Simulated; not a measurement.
# Eu2Ge3Au: parallel and opposed starts

Does Eu2Ge3Au prefer parallel or opposed moments?

Program: an electronic-structure code. Level of theory: LDA with U = 6 eV on Eu f; plane-wave spin-polarised DFT, collinear, default PAW files, self-consistent single point. Results are calculated unless marked as measured.

This is a report of a sequence of runs, with most program output left out.

In doubt: couplings from runs with rigid moments are approximate, which bears on exchange couplings and what follows from them.

## 1. Starting point

It takes space group P-6m2 (No. 187, hexagonal). The conventional cell has a = 4.391 Å, b = 4.391 Å, c = 8.724 Å, α = 90.00°, β = 90.00°, γ = 120.00°. Eu has 9 Ge at 3.32 to 3.37 Å and 3 Au at 3.32 Å nearest. Ge has 3 Ge at 2.54 Å and 6 Eu at 3.37 Å nearest. Ge has 3 Au at 2.54 Å and 6 Eu at 3.32 Å nearest. Nearest to Ge lie 3 Ge at 2.54 Å and 6 Eu at 3.37 Å. Au has 3 Ge at 2.54 Å and 6 Eu at 3.32 Å nearest. Farther neighbours are not listed.

## 2. Start 1: ferro ++

The first start has every moment pointing the same way.

Input file input.yaml:

```yaml
crystal:
  lattice:
    - [4.3913709977, 0.0, 0.0]
    - [-2.1956854988, 3.8030388414, 0.0]
    - [0.0, 0.0, 8.724132]
  atoms:
    - { symbol: Eu, position: [0.0, 0.0, 0.24507], spin: 7.0 }
    - { symbol: Eu, position: [0.0, 0.0, 0.75493], spin: 7.0 }
    - { symbol: Ge, position: [0.33333333, 0.66666667, 0.5] }
    - { symbol: Ge, position: [0.66666667, 0.33333333, 0.0] }
    - { symbol: Ge, position: [0.66666667, 0.33333333, 0.5] }
    - { symbol: Au, position: [0.33333333, 0.66666667, 0.0] }
magnetization:
  spin_polarized: true
kpoints:
  mp_grid: { grid: [12, 12, 6] }
hamiltonian:
  xc: lda
  hubbard:
    sites: [{ species: Eu, l: f, u_eff: 6.0 }]
    projectors: ortho-atomic
scf:
  occupations: { method: fermi_dirac, width: 0.15 }
  lower_state_search: "off"
checkpoint:
  write: ground.run
  compress: false
  write_wavefunctions: false
  write_every: 100000
```

Command:

```console
$ dft run input.yaml --threads 4 --pin off --max-ram 8192MiB --backend cpu --events-out ev --progress --plain --runs-dir out
```

Elapsed: 2.1 min, on 4 threads of Arm Neoverse V1, shared host; peak memory 1.4 GiB; 7.9 min of CPU time.

Site moment by atom:

```
atom  site moment (μB)
 Eu1              6.93
 Eu2              6.93
 Ge3             -0.01
 Ge4              0.00
 Ge5              0.00
 Au6              0.00
```

The run ends ferromagnetic, with moments up to 6.93 μB.

## 3. Start 2: antiferro +−

Opposed moments come next; the k mesh has the same density, so that energies compare.

input.yaml: that of step 2 with these lines changed.

```diff
@@ -7,3 +7,3 @@
     - { symbol: Eu, position: [0.0, 0.0, 0.24507], spin: 7.0 }
-    - { symbol: Eu, position: [0.0, 0.0, 0.75493], spin: 7.0 }
+    - { symbol: Eu, position: [0.0, 0.0, 0.75493], spin: -7.0 }
     - { symbol: Ge, position: [0.33333333, 0.66666667, 0.5] }
```

Elapsed: 2.8 min, on 4 threads; peak memory 1.8 GiB; 11 min of CPU time.

Site moment by atom:

```
atom  site moment (μB)
 Eu1              6.93
 Eu2             -6.93
 Ge3              0.00
 Ge4              0.00
 Ge5              0.00
 Au6              0.00
```

The run ends antiferromagnetic, with moments up to 6.93 μB, 0.990 meV an atom below the first run in free energy.

## 4. Start 3: antiferro q=(0,0,1/2) +−−+

Wavevectors q are in fractions of the reciprocal vectors of the first cell as typed.

The cell is doubled to 12 atoms to hold this order.

input.yaml, the sections that differ from step 3:

```yaml
crystal:
  lattice:
    - [4.3913709977, 0.0, 0.0]
    - [-2.1956854988, 3.8030388414, 0.0]
    - [0.0, 0.0, 17.448264]
  atoms:
    - { symbol: Eu, position: [0.0, 0.0, 0.122535], spin: 7.0 }
    - { symbol: Eu, position: [0.0, 0.0, 0.622535], spin: -7.0 }
    - { symbol: Eu, position: [0.0, 0.0, 0.377465], spin: -7.0 }
    - { symbol: Eu, position: [0.0, 0.0, 0.877465], spin: 7.0 }
    - { symbol: Ge, position: [0.33333333, 0.66666667, 0.25] }
    - { symbol: Ge, position: [0.33333333, 0.66666667, 0.75] }
    - { symbol: Ge, position: [0.66666667, 0.33333333, 0.0] }
    - { symbol: Ge, position: [0.66666667, 0.33333333, 0.5] }
    - { symbol: Ge, position: [0.66666667, 0.33333333, 0.25] }
    - { symbol: Ge, position: [0.66666667, 0.33333333, 0.75] }
    - { symbol: Au, position: [0.33333333, 0.66666667, 0.0] }
    - { symbol: Au, position: [0.33333333, 0.66666667, 0.5] }
kpoints:
  mp_grid: { grid: [12, 12, 3] }
# magnetization, hamiltonian, scf, checkpoint: as in step 3
```

Wall time 2.9 min (4 threads); peak memory 2.6 GiB.

Site moment by atom:

```
atom  site moment (μB)
 Eu1              6.93
 Eu2             -6.93
 Eu3             -6.93
 Eu4              6.93
 Ge5              0.00
 Ge6              0.00
 Ge7              0.00
 Ge8              0.00
 Ge9              0.00
Ge10              0.00
Au11              0.00
Au12              0.00
```

The run ends antiferromagnetic, with moments up to 6.93 μB, 0.959 meV an atom below the first run in free energy.

## 5. Start 4: antiferro q=(0,1/2,1/2) +−+−

This order needs a doubled cell of 12 atoms.

This run holds the same structure in another cell (b 4.391 → 8.783 Å, c 17.448 → 9.767 Å, α 90.0 → 63.3°, β 90.0 → 103.0°).

input.yaml, the sections that differ from step 4:

```yaml
crystal:
  lattice:
    - [4.3913709977, 0.0, 0.0]
    - [-4.3913709976, 7.6060776828, 0.0]
    - [-2.1956854988, 3.8030388414, 8.724132]
  atoms:
    - { symbol: Eu, position: [0.0, 0.877465, 0.24507], spin: 7.0 }
    - { symbol: Eu, position: [0.0, 0.377465, 0.24507], spin: -7.0 }
    - { symbol: Eu, position: [0.0, 0.622535, 0.75493], spin: 7.0 }
    - { symbol: Eu, position: [0.0, 0.122535, 0.75493], spin: -7.0 }
    - { symbol: Ge, position: [0.33333333, 0.083333335, 0.5] }
    - { symbol: Ge, position: [0.33333333, 0.583333335, 0.5] }
    - { symbol: Ge, position: [0.66666667, 0.166666665, 0.0] }
    - { symbol: Ge, position: [0.66666667, 0.666666665, 0.0] }
    - { symbol: Ge, position: [0.66666667, 0.916666665, 0.5] }
    - { symbol: Ge, position: [0.66666667, 0.416666665, 0.5] }
    - { symbol: Au, position: [0.33333333, 0.333333335, 0.0] }
    - { symbol: Au, position: [0.33333333, 0.833333335, 0.0] }
kpoints:
  mp_grid: { grid: [12, 12, 12] }
# magnetization, hamiltonian, scf, checkpoint: as in step 4
```

Elapsed: 0.91 s, on 4 threads; peak memory 0.3 GiB.

The input was rejected at the start.

The program's message: “Error: memory limit exceeded: the `cold-start seed` phase of `preliminary scf` needs 10.17 GiB against the run's memory maximum of 8.00 GiB; largest carriers: wavefunctions 6.23 GiB, hubbard atomic ta …”

The program's reason: memory limit exceeded: the `cold-start seed` phase of `preliminary scf` needs 10.17 GiB against the run's memory maximum of 8.00 GiB.

## 6. Start 5: antiferro q=(0,1/2,0) +−−+

The cell is doubled to 12 atoms to hold this order.

This run holds the same structure in another cell (b 4.391 → 8.783 Å, c 17.448 → 8.724 Å).

input.yaml, the sections that differ from step 5:

```yaml
crystal:
  lattice:
    - [4.3913709977, 0.0, 0.0]
    - [-4.3913709976, 7.6060776828, 0.0]
    - [0.0, 0.0, 8.724132]
  atoms:
    - { symbol: Eu, position: [0.0, 0.0, 0.24507], spin: 7.0 }
    - { symbol: Eu, position: [0.0, 0.5, 0.24507], spin: -7.0 }
    - { symbol: Eu, position: [0.0, 0.0, 0.75493], spin: -7.0 }
    - { symbol: Eu, position: [0.0, 0.5, 0.75493], spin: 7.0 }
    - { symbol: Ge, position: [0.33333333, 0.333333335, 0.5] }
    - { symbol: Ge, position: [0.33333333, 0.833333335, 0.5] }
    - { symbol: Ge, position: [0.66666667, 0.166666665, 0.0] }
    - { symbol: Ge, position: [0.66666667, 0.666666665, 0.0] }
    - { symbol: Ge, position: [0.66666667, 0.166666665, 0.5] }
    - { symbol: Ge, position: [0.66666667, 0.666666665, 0.5] }
    - { symbol: Au, position: [0.33333333, 0.333333335, 0.0] }
    - { symbol: Au, position: [0.33333333, 0.833333335, 0.0] }
kpoints:
  mp_grid: { grid: [12, 6, 6] }
# magnetization, hamiltonian, scf, checkpoint: as in step 5
```

Elapsed: 6.5 min, on 4 threads; peak memory 5.2 GiB.

The run was cut off at the time limit after its SCF loop had closed; no result of it is taken.

## 7. Start 6: antiferro q=(0,1/2,0) +−+−

This order needs a doubled cell of 12 atoms.

This run holds the same structure in another cell (b 4.391 → 8.783 Å, c 17.448 → 8.724 Å).

input.yaml: that of step 6 with these lines changed.

```diff
@@ -8,4 +8,4 @@
     - { symbol: Eu, position: [0.0, 0.5, 0.24507], spin: -7.0 }
-    - { symbol: Eu, position: [0.0, 0.0, 0.75493], spin: -7.0 }
-    - { symbol: Eu, position: [0.0, 0.5, 0.75493], spin: 7.0 }
+    - { symbol: Eu, position: [0.0, 0.0, 0.75493], spin: 7.0 }
+    - { symbol: Eu, position: [0.0, 0.5, 0.75493], spin: -7.0 }
     - { symbol: Ge, position: [0.33333333, 0.333333335, 0.5] }
```

It took 6.5 min on 4 threads; peak memory 5.2 GiB.

The run was cut off at the time limit after its SCF loop had closed; no result of it is taken.

## 8. Energies of the orders

Lowest of the starts tried; no proof of the ground state. Ranking, by row:

```
               typed order        final state  order kept  energy over the lowest (meV an atom)  energy (meV a magnetic atom)  largest moment (μB)  net moment (μB a cell)  atoms
              antiferro +-  antiferromagnetic         yes                                     0                             0                6.927                       0      6
antiferro q=(0,0,1/2) +--+  antiferromagnetic         yes                                 0.031                         0.093                6.928                       0     12
                  ferro ++      ferromagnetic         yes                                  0.99                         2.969                6.926                    14.2      6
```

## 9. Against a Heisenberg model

Couplings from a run on the lowest state (rigid moments), the nearest shells, then any above a tenth of the largest J:

```
 pair  distance (Å)  mean J (meV)  range within the shell (meV)
Eu–Eu          4.28        -0.233                             0
Eu–Eu          4.39       -0.0557                             0
Eu–Eu          4.45        -0.233                             0
Eu–Eu          6.13       -0.0259                             0
Eu–Eu          6.25        -0.169                             0
Eu–Eu          7.61       -0.0666                             0
Eu–Eu          8.72        0.0581                         0.072
Eu–Eu          8.78        0.0438                             0
Eu–Eu          8.81       -0.0533                             0
```

With E = −Σ J e·e over ordered pairs, summed pair by pair out to 11.57 Å, the orders cost (meV a magnetic atom):

```
               typed order  self-consistent  from the couplings
              antiferro +-              0.0                 0.0
antiferro q=(0,0,1/2) +--+              0.1                -0.1
                  ferro ++              3.0                 3.1
```

## 10. Outcome

| Quantity | Value |
| --- | --- |
| lowest state found | antiferromagnetic (typed antiferro +−) |
| largest site moment in that state | 6.93 μB |
| net moment a cell in that state | 0 μB |
| next state | antiferromagnetic, 0.0927 meV a magnetic atom higher |

What this shows: Of the runs that finished, the antiferromagnetic state from the start «antiferro +−» lies lowest, with moments up to 6.93 μB, 0.093 meV a magnetic atom below the next, another antiferromagnetic state. The two lowest states lie so close that the mesh, the functional or spin–orbit coupling could swap them. The moments on Eu change by no more than 1 % between the orders, so they keep their size. A coupling run on the lowest state with moments reads a negative rotation (-0.061 meV a cell at q = (0.00, 0.07, 0.00) of its cell, a point of a coarse mesh), so another order, collinear or not, may lie lower; for orders in the ranking the self-consistent energies outweigh this reading. The couplings rank the orders otherwise than the self-consistent runs; why was not tested. Not in the ranking, since the run did not finish: «antiferro q=(0,1/2,1/2) +−+−», «antiferro q=(0,1/2,0) +−−+» and «antiferro q=(0,1/2,0) +−+−». These are free energies at a smearing of 0.15 eV; extrapolated to zero width the step to the next state is 0.0705 meV a magnetic atom.

**Limits.** Only free energies at a smearing of 0.15 eV are compared; with states at the Fermi level the differences shift at zero width. Only 3 distinct end states were reached, which is no proof of the ground state: further patterns and wavevectors are not in the ranking. The cell is a computed entry of a database, at its computed volume; whether it is the phase that this substance takes at low temperature was not checked, so the results belong to this structure alone. The program's own search for lower states was off in the run that this rests on. The 4f shell is half filled, so it carries no orbital moment to first order.

[Logs and program files are shortened in this print: banners, set-up blocks, solver, clock and traceback lines can be left out without a mark of their own.]

[Logs are printed without paths, hosts, clocks, repeated set-up lines and the standing remarks that a program may print on its own settings, such as how far it seeks lower states.]

[Hosts, paths, dates, database ids (printed as entryN), source tags and the programs' standing remarks are cut or masked in the printed files.]

[Where a cell is said to come from a database of computed structures, the database is the Materials Project.]
